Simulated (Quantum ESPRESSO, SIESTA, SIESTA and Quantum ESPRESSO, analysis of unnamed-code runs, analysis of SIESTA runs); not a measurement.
**B_Si in SiC (F-43m): how far do the levels depend on the basis and the program? (SIESTA and Quantum ESPRESSO)**

Question: at which Fermi levels does B_Si in SiC (F-43m) change its charge, and how much of the answer depends on the basis and the program? The model is a cell of 54 host atoms with 1 Si taken out and 1 B put in.

Calculated with SIESTA and Quantum ESPRESSO; SIESTA numerical-orbital DFT, PBEsol, DZP basis, PseudoDojo 0.4.1 potentials converted to PSML; charged supercells in a uniform background, point-charge correction with alignment at far sites.

Most raw output is cut from this account.

### 1. The starting structure

The cell holds 54 atoms: 26 Si, 27 C and 1 B. Its edges and angles: a = 9.283 Å, b = 9.283 Å, c = 9.283 Å, α = 60.0°, β = 60.0°, γ = 60.0°. It derives from SiC (space group F-43m). Nearest the centre at fractional (0.333, 0.667, 0.667): B35 at 0.00 Å, C36 at 1.89 Å, C18 at 1.89 Å, C30 at 1.89 Å, C34 at 1.89 Å, Si25 at 3.09 Å, Si13 at 3.09 Å, Si21 at 3.09 Å.

Structure file:

```
CELL_PARAMETERS angstrom
0.00000 6.56441 6.56441
6.56441 0.00000 6.56441
6.56441 6.56441 0.00000
ATOMIC_POSITIONS crystal
Si 0.00000 0.00000 0.00000
C 0.08333 0.08333 0.08333
Si 0.00000 0.00000 0.33333
C 0.08333 0.08333 0.41667
Si 0.00000 0.00000 0.66667
C 0.08333 0.08333 0.75000
Si 0.00000 0.33333 0.00000
C 0.08333 0.41667 0.08333
Si 0.00000 0.33333 0.33333
C 0.08333 0.41667 0.41667
Si 0.00000 0.33333 0.66667
C 0.08333 0.41667 0.75000
Si 0.00000 0.66667 0.00000
C 0.08333 0.75000 0.08333
Si 0.00000 0.66667 0.33333
C 0.08333 0.75000 0.41667
Si 0.00000 0.66667 0.66667
C 0.08333 0.75000 0.75000
Si 0.33333 0.00000 0.00000
C 0.41667 0.08333 0.08333
Si 0.33333 0.00000 0.33333
C 0.41667 0.08333 0.41667
Si 0.33333 0.00000 0.66667
C 0.41667 0.08333 0.75000
Si 0.33333 0.33333 0.00000
C 0.41667 0.41667 0.08333
Si 0.33333 0.33333 0.33333
C 0.41667 0.41667 0.41667
Si 0.33333 0.33333 0.66667
C 0.41667 0.41667 0.75000
Si 0.33333 0.66667 0.00000
C 0.41667 0.75000 0.08333
Si 0.33333 0.66667 0.33333
C 0.41667 0.75000 0.41667
B 0.33333 0.66667 0.66667
C 0.41667 0.75000 0.75000
Si 0.66667 0.00000 0.00000
C 0.75000 0.08333 0.08333
Si 0.66667 0.00000 0.33333
C 0.75000 0.08333 0.41667
Si 0.66667 0.00000 0.66667
C 0.75000 0.08333 0.75000
Si 0.66667 0.33333 0.00000
C 0.75000 0.41667 0.08333
Si 0.66667 0.33333 0.33333
C 0.75000 0.41667 0.41667
Si 0.66667 0.33333 0.66667
C 0.75000 0.41667 0.75000
Si 0.66667 0.66667 0.00000
C 0.75000 0.75000 0.08333
Si 0.66667 0.66667 0.33333
C 0.75000 0.75000 0.41667
Si 0.66667 0.66667 0.66667
C 0.75000 0.75000 0.75000
```

Screening for the image-charge correction: ε∞ = 7.10, ε0 = 10.43, from a response run on this crystal (DFPT, PBEsol, Quantum ESPRESSO) at that run's own cell.

The cell's shortest repeat is 9.3 Å.

The primitive cell was relaxed at this level beforehand, to 20.95 Å³.

The defect-free supercell was relaxed beforehand, from displaced atoms: they ended at most 0.01 Å from the sites they started about, so the symmetric structure holds.

### 2. Band edges

Levels are counted from the valence top, which comes from the unit cell, dense mesh; the energy of the host comes from the defect-free supercell at the defects' own k-points, so that the host's part of the sampling error cancels.

The input, host.fdf:

```
SystemName                      SiC
SystemLabel                     host
NumberOfSpecies                 2
NumberOfAtoms                   2
%block ChemicalSpeciesLabel
  1   14 Si
  2    6 C
%endblock ChemicalSpeciesLabel
LatticeConstant                 1.0 Ang
%block LatticeVectors
     0.000001000     2.188136000     2.188136000
     2.188136000     0.000001000     2.188136000
     2.188136000     2.188136000     0.000001000
%endblock LatticeVectors
AtomicCoordinatesFormat         Fractional
%block AtomicCoordinatesAndAtomicSpecies
     0.000003199     0.000003199     0.000003199  1
     0.249996972     0.249996972     0.249996972  2
%endblock AtomicCoordinatesAndAtomicSpecies
%block kgrid.MonkhorstPack
   12   0   0  0.00
    0  12   0  0.00
    0   0  12  0.00
%endblock kgrid.MonkhorstPack
XC.Functional                   GGA
XC.Authors                      PBEsol
PAO.BasisSize                   DZP
PAO.EnergyShift                 0.005 Ry
Mesh.Cutoff                     300 Ry
OccupationFunction              FD
ElectronicTemperature           0.01 eV
MaxSCFIterations                150
SCF.MustConverge                true
SCF.Mixer.Method                Pulay
SCF.Mixer.Weight                0.2
SCF.Mixer.History               10
SCF.DM.Tolerance                1.0e-4
SCF.H.Tolerance                 1.0e-3 eV
WriteForces                     true
Charge.Mulliken                 end
```

Started as:

```
$ OMP_NUM_THREADS=1 siesta host.fdf > host.out
```

It took 22 s on 1 MPI rank of Arm Neoverse V2, shared host; peak memory 0.19 GiB.

The gap at this level is 1.23 eV.

Test of the sampling: at one point at (¼, ¼, ¼) the host's energy lies 128 meV an atom above its value on the primitive cell's dense mesh, too far, so all defect runs take a 2×2×2 mesh.

### 3. Relaxing each charge state

Each state starts from the atoms near the defect displaced at random, so that no symmetry of the ideal site is imposed. An odd electron count needs spin polarisation, and the total moment is held fixed to keep the state apart from its neighbours in spin. Charge 0 is shown in full.

The input, defect.fdf:

```
SystemName                      Si26BC27
SystemLabel                     defect
NumberOfSpecies                 3
NumberOfAtoms                   54
%block ChemicalSpeciesLabel
  1   14 Si
  2    6 C
  3    5 B
%endblock ChemicalSpeciesLabel
LatticeConstant                 1.0 Ang
%block LatticeVectors
     0.000003000     6.564408000     6.564408000
     6.564408000     0.000003000     6.564408000
     6.564408000     6.564408000     0.000003000
%endblock LatticeVectors
AtomicCoordinatesFormat         Fractional
%block AtomicCoordinatesAndAtomicSpecies
     0.004177471    -0.006203456     0.000912384  1
     0.083332324     0.083332324     0.083332324  2
    -0.005093492     0.003740403     0.331082787  1
     0.087699013     0.078993915     0.413479293  2
     0.005617681    -0.003478848     0.663142018  1
     0.083090404     0.077198060     0.753169854  2
     0.004078019     0.327199112     0.001934263  1
     0.080511606     0.422628494     0.079574043  2
     0.000001066     0.333334400     0.333334400  1
     0.083332324     0.416665657     0.416665657  2
     0.000001066     0.333334400     0.666667733  1
     0.084073157     0.417290101     0.754614720  2
    -0.006065737     0.666417893     0.003933237  1
     0.087072014     0.745920697     0.087198996  2
     0.000001066     0.666667733     0.333334400  1
     0.088253644     0.744245854     0.416661886  2
    -0.001296142     0.661394949     0.668088760  1
     0.085745874     0.743853635     0.753796524  2
     0.333334400     0.000001066     0.000001066  1
     0.416665657     0.083332324     0.083332324  2
     0.328491125    -0.002547828     0.337638733  1
     0.420398765     0.085860644     0.410527871  2
     0.334499350     0.005722160     0.662893531  1
     0.416665657     0.083332324     0.749998991  2
     0.334663288     0.338645501    -0.001587213  1
     0.417839453     0.421315150     0.077415245  2
     0.333334400     0.333334400     0.333334400  1
     0.414074867     0.412866225     0.422728768  2
     0.336162996     0.326913534     0.667383241  1
     0.410200737     0.418331107     0.751416433  2
     0.333494562     0.665520741    -0.004805895  1
     0.416665657     0.749998991     0.083332324  2
     0.327501823     0.671460323     0.333360662  1
     0.410305094     0.750497105     0.419849018  2
     0.331847397     0.666163931     0.662487738  3
     0.410465038     0.751770317     0.754033198  2
     0.666667733     0.000001066     0.000001066  1
     0.749998991     0.083332324     0.083332324  2
     0.662375213     0.001808404     0.330500480  1
     0.749998991     0.083332324     0.416665657  2
     0.666667733     0.000001066     0.666667733  1
     0.749998991     0.083332324     0.749998991  2
     0.662423970     0.332659729     0.006165415  1
     0.749998991     0.416665657     0.083332324  2
     0.665051852     0.339706353     0.332277954  1
     0.749969461     0.416944618     0.421921757  2
     0.663293576     0.338616690     0.668621257  1
     0.753523422     0.416246543     0.752951738  2
     0.666667733     0.666667733     0.000001066  1
     0.749998991     0.749998991     0.083332324  2
     0.660926631     0.665553692     0.336363011  1
     0.743810987     0.753009530     0.419929699  2
     0.668318472     0.667873294     0.660251666  1
     0.749998991     0.749998991     0.749998991  2
%endblock AtomicCoordinatesAndAtomicSpecies
%block kgrid.MonkhorstPack
    2   0   0  0.50
    0   2   0  0.50
    0   0   2  0.50
%endblock kgrid.MonkhorstPack
XC.Functional                   GGA
XC.Authors                      PBEsol
PAO.BasisSize                   DZP
PAO.EnergyShift                 0.005 Ry
Mesh.Cutoff                     300 Ry
Spin                            polarized
%block DM.InitSpin
    18   0.200
    30   0.200
    34   0.200
    35   0.200
    36   0.200
%endblock DM.InitSpin
Spin.Fix                        true
Spin.Total                      1.0
OccupationFunction              FD
ElectronicTemperature           0.01 eV
MaxSCFIterations                150
SCF.MustConverge                true
SCF.Mixer.Method                Pulay
SCF.Mixer.Weight                0.1
SCF.Mixer.History               10
SCF.DM.Tolerance                3.0e-4
SCF.H.Tolerance                 3.0e-3 eV
WriteForces                     true
Charge.Mulliken                 end
SaveRho                         true
SaveElectrostaticPotential      true
Charge.Hirshfeld                end
Charge.Voronoi                  end
MD.TypeOfRun                    Broyden
MD.Steps                        90
MD.MaxForceTol                  0.04 eV/Ang
MD.MaxDispl                     0.15 Ang
WriteCoorStep                   true
AtomCoorFormatOut               Fractional
```

Started as:

```
$ OMP_NUM_THREADS=1 siesta defect.fdf > defect.out
```

Run time: 41 min. Hardware: 1 MPI rank; peak memory 1.2 GiB.

The steps and moves of this run count from the displaced start.

Relaxation path:

| step | energy less that of the first step (eV) | largest force (eV/Å) |
| --- | --- | --- |
| 0 | 0.0000 | 2.7462 |
| 1 | -1.0729 | 1.6263 |
| 2 | -1.3433 | 0.9474 |
| 3 | -1.4492 | 0.2462 |
| 4 | -1.4667 | 0.1018 |
| 5 | -1.4725 | 0.0630 |
| 6 | -1.4771 | 0.0359 |

The atoms that moved most (Å):

| atom | dx | dy | dz | length |
| --- | --- | --- | --- | --- |
| C36 | -0.116 | -0.069 | -0.052 | 0.145 |
| C30 | 0.051 | -0.041 | 0.097 | 0.117 |
| C18 | -0.059 | 0.027 | 0.083 | 0.105 |
| C34 | 0.048 | 0.081 | -0.043 | 0.104 |
| Si23 | -0.041 | 0.019 | -0.069 | 0.083 |
| Si29 | 0.065 | -0.017 | 0.047 | 0.082 |
| Si13 | -0.046 | 0.010 | 0.059 | 0.076 |
| Si17 | 0.028 | 0.027 | 0.059 | 0.071 |

Neighbours of B35 at the end:

| atom | distance (Å) |
| --- | --- |
| C36 | 1.743 |
| C18 | 1.778 |
| C34 | 1.779 |
| C30 | 1.779 |
| Si31 | 3.045 |
| Si23 | 3.047 |
| Si53 | 3.050 |
| Si5 | 3.051 |
| Si51 | 3.054 |
| Si25 | 3.058 |
| Si47 | 3.061 |
| Si13 | 3.061 |
| Si21 | 3.061 |
| Si17 | 3.070 |
| Si29 | 3.070 |
| Si33 | 3.072 |

Energies on the run's own zero. States near gap, by row:

| spin | k | band | energy (eV) | filled by count |
| --- | --- | --- | --- | --- |
| up | 0 | 104 | -7.373 | 1 |
| up | 0 | 105 | -7.297 | 1 |
| up | 0 | 106 | -7.296 | 1 |
| up | 0 | 107 | -6.749 | 1 |
| up | 0 | 108 | -6.748 | 1 |
| up | 0 | 109 | -4.367 | 0 |
| up | 0 | 110 | -4.366 | 0 |
| up | 0 | 111 | -4.341 | 0 |
| up | 0 | 112 | -3.642 | 0 |
| up | 1 | 104 | -7.469 | 1 |
| up | 1 | 105 | -7.461 | 1 |
| up | 1 | 106 | -7.329 | 1 |
| up | 1 | 107 | -7.107 | 1 |
| up | 1 | 108 | -6.876 | 1 |
| up | 1 | 109 | -4.959 | 0 |
| up | 1 | 110 | -3.76 | 0 |
| up | 1 | 111 | -3.743 | 0 |
| up | 1 | 112 | -3.213 | 0 |
| down | 0 | 103 | -7.446 | 1 |
| down | 0 | 104 | -7.347 | 1 |
| down | 0 | 105 | -7.245 | 1 |
| down | 0 | 106 | -7.243 | 1 |
| down | 0 | 107 | -6.684 | 1 |
| down | 0 | 108 | -6.681 | 0 |
| down | 0 | 109 | -4.359 | 0 |
| down | 0 | 110 | -4.358 | 0 |
| down | 0 | 111 | -4.334 | 0 |
| down | 1 | 103 | -7.483 | 1 |
| down | 1 | 104 | -7.429 | 1 |
| down | 1 | 105 | -7.424 | 1 |
| down | 1 | 106 | -7.268 | 1 |
| down | 1 | 107 | -7.083 | 1 |
| down | 1 | 108 | -6.812 | 0 |
| down | 1 | 109 | -4.951 | 0 |
| down | 1 | 110 | -3.747 | 0 |
| down | 1 | 111 | -3.73 | 0 |

Spin density in the ac plane at fractional y = 0.667, through the centre, with atoms of Si and B within 0.45 Å of it.

Ten even steps from '_' (-0.07 × 1e-2 e/Å³) to '@' (2.33 × 1e-2 e/Å³), each cell a mean:
```
____________________________________________________
......__________......______________________________
::--::..________..----::____________....____________
::==++--..______..--++==::__________..::..__________
..--**##++::______::++##==::..______..::--::..______
____--%%@@++::..____::**##==::..______..----::..____
____..==%%##==--..____::==++--::________..::::..____
______..--==--::..______..::::::__________......____
__________....____::..______..______________________
________________..----..____________..______________
......__________::==**--..________......____________
..::::..________..==%%##--..________::::..__________
__..::::..________::**@@**--..______..::::....______
____..::::..________..==**++::..________::--::..____
______..::::..________..--==--::________..::::....__
________......__________..::::..__________........__
____________________________________________________
....______________..________________..______________
..::..____________..::..__________..::::..__________
..::::..__________..--::..________..::--::..________
__..::::..________..::--::..________..----::..______
____..::::..__________::--::..________..----::..____
______..::::..__________..::..__________..::--::..__
________......____________....____________......____
```
Columns run along a (9.3 Å), rows up along c (9.3 Å). Atoms in or near the plane, at fractional coordinates: Si at (0.00, 0.00), Si at (0.00, 0.33), Si at (0.00, 0.67), Si at (0.33, 0.00), Si at (0.33, 0.34), B at (0.33, 0.67), Si at (0.67, 0.00), Si at (0.66, 0.34), Si at (0.66, 0.67).

Valence density in the ac plane at fractional y = 0.667, through the centre, with atoms of Si and B within 0.45 Å of it. It is the smooth field of the valence electrons, not physical close to the nuclei.

Ten even steps from '0' (0.1 e/Å³) to '9' (1.1 e/Å³), each cell a mean:
```
01221122101221122002211121
33320001233210012333210012
35531001245420001355310001
35752100246631001256531001
36885311258863211358863211
36898543358986432357985422
25677655566776531245665531
02444345345444431013333330
01221123445321121012211121
33320001355310012333210012
35431000246420001355310001
36652101247742001256531001
36885311258974211358863212
46897532357986432357885422
25666542135665531145666531
02433332003333331013333430
01221122101211121012211221
33310001233210012333210012
45421000245420001355310001
36652100246642001256531001
36885211247874211358863212
46897532246886432357985422
25666542135666541246665531
02443342003433331013433330
```
Columns run along a (9.3 Å), rows up along c (9.3 Å). Atoms in or near the plane, at fractional coordinates: Si at (0.00, 0.00), Si at (0.00, 0.33), Si at (0.00, 0.67), Si at (0.33, 0.00), Si at (0.33, 0.34), B at (0.33, 0.67), Si at (0.67, 0.00), Si at (0.66, 0.34), Si at (0.66, 0.67).

The states that were run, at 2×2×2 shifted by half a step, on 1 MPI rank of Arm Neoverse V2, shared host:

| charge | moment (μB) | outcome | structures computed | largest displacement of a host atom from its site (Å) | lowest empty less highest filled level (eV) | time |
| --- | --- | --- | --- | --- | --- | --- |
| −1 | 0 | converged | 7 | 0.13 | 1.72 | 22 min |
| 0 | 1 | converged | 7 | 0.14 | -0.13 | 41 min |

At charge 0 filled and empty levels, counted over both spins and all k-points, touch or overlap: the last carrier shares a level or a band, or the held moment keeps an electron of one spin above an empty level of the other.

Against the host's sites the lattice moves most at charge 0 (0.14 Å); the smallest move among the states is 0.13 Å.

### 4. Corrections and levels

A charged cell interacts with its images and the background. The point-charge term, screened by the static dielectric constant, takes that out, and the potential far from the defect is aligned with the host's. Chemical potentials: B (alpha-rhombohedral (B12)), C (diamond) and Si (diamond), run alike.

By state, in eV; the first energy still holds the atoms taken out or put in:

| charge | moment (μB) | energy over the host, electrons at the valence top | point-charge term | potential shift at far sites | its spread | correction |
| --- | --- | --- | --- | --- | --- | --- |
| −1 | 0 | 37.723 | 0.241 | 0.100 | 0.067 | 0.141 |
| 0 | 1 | 37.725 | 0.000 | - | - | 0.000 |

Potentials at atomic sites for charge −1, some of the atoms; distances and the model charge refer to the site on which the defect was built:

| atom | distance from that site (Å) | potential less the host's (eV) | point-charge model (eV) |
| --- | --- | --- | --- |
| C36 | 1.767 | 0.836 | 0.315 |
| Si53 | 3.050 | 0.118 | 0.019 |
| Si25 | 3.056 | 0.117 | 0.019 |
| Si13 | 3.064 | 0.116 | 0.018 |
| C26 | 3.628 | 0.010 | -0.036 |
| C12 | 3.634 | 0.013 | -0.036 |
| Si39 | 4.370 | -0.071 | -0.081 |
| C24 | 4.764 | 0.131 | -0.067 |
| Si15 | 5.350 | -0.021 | -0.081 |
| Si27 | 5.358 | -0.021 | -0.081 |
| C2 | 5.681 | -0.043 | -0.099 |

Over the charge states the far sites scatter by a standard deviation of up to 0.07 eV about the model once its mean shift is taken off, which is the uncertainty of the alignment.

(Continued in part 2 of 2.)

[Logs are printed without paths, hosts, clocks, repeated set-up lines and the standing remarks that a program may print on its own settings, such as how far it seeks lower states.]

[Hosts, paths, dates, database ids (printed as entryN), source tags and the programs' standing remarks are cut or masked in the printed files.]

[For some hosts the program warned that the k-mesh of the response run may be too coarse for force constants and the static dielectric constant; such warnings are not shown here.]

[Charge tables in the logs are Mulliken or Hirshfeld populations, whose sizes and signs can differ; where basis functions stand at a vacancy, SIESTA counts their charge against the missing atom's valence.]

[In relaxation paths of CP2K, step 0 can be the structure after the first move, since the trajectory file begins there, and the last row can be the final structure solved once more.]

[This study's Quantum ESPRESSO runs used version 7.5.]
